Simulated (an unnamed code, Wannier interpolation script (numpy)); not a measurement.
# Strain and the Hall conductivities of HfN

How sensitive is the Hall response of HfN to the lattice?

Method: PBE, plane waves, spinors with spin–orbit coupling; Wannier interpolation on the unnamed code's states.

This is a report of a sequence of runs, with most program output left out.

The database entry behind the starting cell differs from later determinations by our own check (about 0.3 % short), so it need not match the best structure at ambient conditions.

## 1. The structure

The structure is cubic, space group Fm-3m (No. 225). Conventional cell: a = 4.512 Å, b = 4.512 Å, c = 4.512 Å, α = 90.00°, β = 90.00°, γ = 90.00°. Nearest to Hf lie 6 N at 2.26 Å. Nearest to N lie 6 Hf at 2.26 Å. Farther neighbours and most contacts between anions are not listed.

The cell is taken from the Crystallography Open Database. 

## 2. SCF on spinors, the unnamed code

Without spin–orbit coupling the spin Hall conductivity of a non-magnetic crystal vanishes, so the run uses two-component states. It also sets the energy scale for the windows of the Wannier step. A path through the zone is solved too, as a test for the model.

The input, input.yaml:

```yaml
crystal:
  lattice:
    - [0.0, 2.256, 2.256]
    - [2.256, 0.0, 2.256]
    - [2.256, 2.256, 0.0]
  atoms:
    - { symbol: Hf, position: [0.0, 0.0, 0.0] }
    - { symbol: "N", position: [0.5, 0.5, 0.5] }
kpoints:
  mp_grid: { grid: [8, 8, 8] }
  band_path:
    path:
      - [0.0, 0.0, 0.0]
      - [0.5, 0.0, 0.5]
      - [0.625, 0.25, 0.625]
      - [0.375, 0.375, 0.75]
      - [0.0, 0.0, 0.0]
      - [0.5, 0.5, 0.5]
    npoints: 15
scf:
  occupations: { method: fermi_dirac, width: 0.05 }
  n_extra_bands: 13
  max_iter: 120
hamiltonian:
  xc: pbe
magnetization:
  noncollinear: true
  spin_orbit: true
output:
  write_bands: true
  eigenvalues: true
checkpoint:
  write: ck
```

Run with:

```console
> dft run input.yaml --threads 2 --pin off --max-ram 5120MiB --backend cpu --events-out ev --progress --plain --runs-dir out
```

It took 7.4 s on 2 threads of Arm Neoverse V1, shared host; peak memory 0.42 GiB.

Read from the output:

| Quantity | Value |
| --- | --- |
| Fermi energy | 23.99 eV |

The run, held to time reversal, converged; its Fermi energy lies at 23.99 eV on this program's zero.

## 3. The Wannier set

Hall sums need up to millions of k-points, far too many to solve directly. Wannier functions carry the Hamiltonian from a coarse mesh to any point. States in the frozen window are kept exactly on the mesh, and the wide outer window gives the s and p orbitals states to project on.

Trial orbitals: Hf 6s, Hf 5d and N 2p (18 spinor functions). The windows are counted from the Fermi energy of the run before: outer to 15.6 eV above it, frozen to 1.7 eV.

input.yaml, the sections that differ from step 2:

```yaml
kpoints:
  mp_grid: { grid: [8, 8, 8] }
checkpoint:
  read: ck
output:
  wannier:
    kmesh: [5, 5, 5]
    projections:
      - { species: Hf, l: s, shell: 6 }
      - { species: Hf, l: d, shell: 5 }
      - { species: "N", l: p, shell: 2 }
    seedname: w
    disentanglement: { window: [14.91, 39.58], frozen_window: [14.91, 25.65] }
# crystal, scf, hamiltonian, magnetization: as in step 2
```

Run time: 7.8 s. Hardware: 2 threads; peak memory 0.52 GiB; 14 s of CPU time.

The run wrote the overlaps, projections and energies for the next step.

## 4. Berry-phase sums

The spin Berry curvature peaks sharply where spin–orbit coupling splits states near the Fermi energy, so the sum is repeated on finer meshes, and a temperature smooths the occupation step.

A script picks the subspace from the projections, lowers the spread by a short descent, and takes spin and orbital operators from the orthonormalised projections. Pairs of states closer than 0.02 eV are damped in the spin and orbital sums (the key broadening serves the optics alone). Meshes are rounded to multiples of the Wannier mesh, and the results are averaged over the point group, which imposes its zeros and equalities. The tops of the windows are set anew from the energies on the Wannier mesh. 

The input, berry.in:

```
seed = w
model = projections
fermi_energy = 23.98595
temperature = 300
threads = 2
electrons = 7
meshes = 40 40 40  80 80 80  120 120 120
reduce_mesh = true
outer_window = 14.91 38.11
frozen_window = 14.91 25.90
subspace_iterations = 15
spread_steps = 150
start = atomic
broadening = 0.2
bands_file = bands.tsv
path = 0 0 0  0.5 0 0.5  0.625 0.25 0.625  0.375 0.375 0.75  0 0 0  0.5 0.5 0.5
check_window = 1.5
```

Run with:

```console
> python berry.py berry.in
```

It took 43 s on 2 threads; peak memory 0.24 GiB.

The model misses the run's bands near the Fermi energy by more than 50 meV r.m.s. or 400 meV, so its sums are not taken as properties.

Numbers from this step:

```yaml
least_singular_value_of_the_projections: 0.2783
miss_along_the_path_near_the_fermi_energy_r_m_s: 0.08859 eV
miss_along_the_path_near_the_fermi_energy_largest: 0.5897 eV
```

## 5. The state with spin–orbit coupling, the unnamed code

The cell is changed (volume strain +0.030, counted from the unstrained cell), and the chain is run anew.

The cell differs from the one that the last finished run ended in (a 3.190 → 3.222 Å, b 3.190 → 3.222 Å, c 3.190 → 3.222 Å).

input.yaml, the sections that differ from step 3:

```yaml
crystal:
  lattice:
    - [0.0, 2.27833809, 2.27833809]
    - [2.27833809, 0.0, 2.27833809]
    - [2.27833809, 2.27833809, 0.0]
  atoms:
    - { symbol: Hf, position: [0.0, 0.0, 0.0] }
    - { symbol: "N", position: [0.5, 0.5, 0.5] }
kpoints:
  mp_grid: { grid: [8, 8, 8] }
  band_path:
    path:
      - [0.0, 0.0, 0.0]
      - [0.5, 0.0, 0.5]
      - [0.625, 0.25, 0.625]
      - [0.375, 0.375, 0.75]
      - [0.0, 0.0, 0.0]
      - [0.5, 0.5, 0.5]
    npoints: 15
output:
  write_bands: true
  eigenvalues: true
checkpoint:
  write: ck
# scf, hamiltonian, magnetization: as in step 3
```

Run with:

```console
> dft run input.yaml --threads 2 --pin off --max-ram 5120MiB --backend cpu --events-out ev --progress --plain --runs-dir out
```

It took 7.4 s on 2 threads; peak memory 0.43 GiB; 14 s of CPU time.

Numbers from this step:

```
Fermi energy : 23.27 eV
```

The run, held to time reversal, converged; its Fermi energy lies at 23.27 eV on this program's zero.

## 6. Overlaps and projections

The Wannier step is made anew for this run.

Trial orbitals: Hf 6s, Hf 5d and N 2p (18 spinor functions). The windows are counted from the Fermi energy of the run before: outer to 15.2 eV above it, frozen to 1.6 eV.

input.yaml, the sections that differ from step 5:

```yaml
kpoints:
  mp_grid: { grid: [8, 8, 8] }
checkpoint:
  read: ck
output:
  wannier:
    kmesh: [5, 5, 5]
    projections:
      - { species: Hf, l: s, shell: 6 }
      - { species: Hf, l: d, shell: 5 }
      - { species: "N", l: p, shell: 2 }
    seedname: w
    disentanglement: { window: [14.37, 38.46], frozen_window: [14.37, 24.87] }
# crystal, scf, hamiltonian, magnetization: as in step 5
```

It took 7.9 s on 2 threads; peak memory 0.53 GiB.

The run wrote the overlaps, projections and energies for the next step.

## 7. Sums over the zone

The script again builds its own model from the overlaps and sums it.

The input, berry.in:

```
seed = w
model = projections
fermi_energy = 23.26814
temperature = 300
threads = 2
electrons = 7
meshes = 35 35 35  80 80 80  120 120 120
reduce_mesh = true
outer_window = 14.37 37.10
frozen_window = 14.37 25.12
subspace_iterations = 15
spread_steps = 150
start = atomic
broadening = 0.2
bands_file = bands.tsv
path = 0 0 0  0.5 0 0.5  0.625 0.25 0.625  0.375 0.375 0.75  0 0 0  0.5 0.5 0.5
check_window = 1.5
```

Run with:

```console
> python berry.py berry.in
```

Elapsed: 38 s, on 2 threads; peak memory 0.24 GiB.

The model misses the run's bands near the Fermi energy by more than 50 meV r.m.s. or 400 meV, so its sums are not taken as properties.

Numbers from this step:

```
least singular value of the projections            : 0.2882
miss along the path near the Fermi energy, r.m.s.  : 0.08589 eV
miss along the path near the Fermi energy, largest : 0.5744 eV
```

## 8. Outcome

- comparison: none obtained

Fewer than two runs gave values that stand (unstrained: the model missed its limits and volume strain +0.030: the model missed its limits), so the series gives no comparison.

[Logs and program files are shortened in this print: banners, set-up blocks, solver, clock and traceback lines can be left out without a mark of their own.]

[Logs are printed without paths, hosts, clocks, repeated set-up lines and the standing remarks that a program may print on its own settings, such as how far it seeks lower states.]

[Hosts, paths, dates, database ids (printed as entryN), source tags and the programs' standing remarks are cut or masked in the printed files.]

[Where a cell is said to come from a database of computed structures, the database is the Materials Project.]

[Lattice constants of own cells that a recipe calls measured were typed without a cited source.]
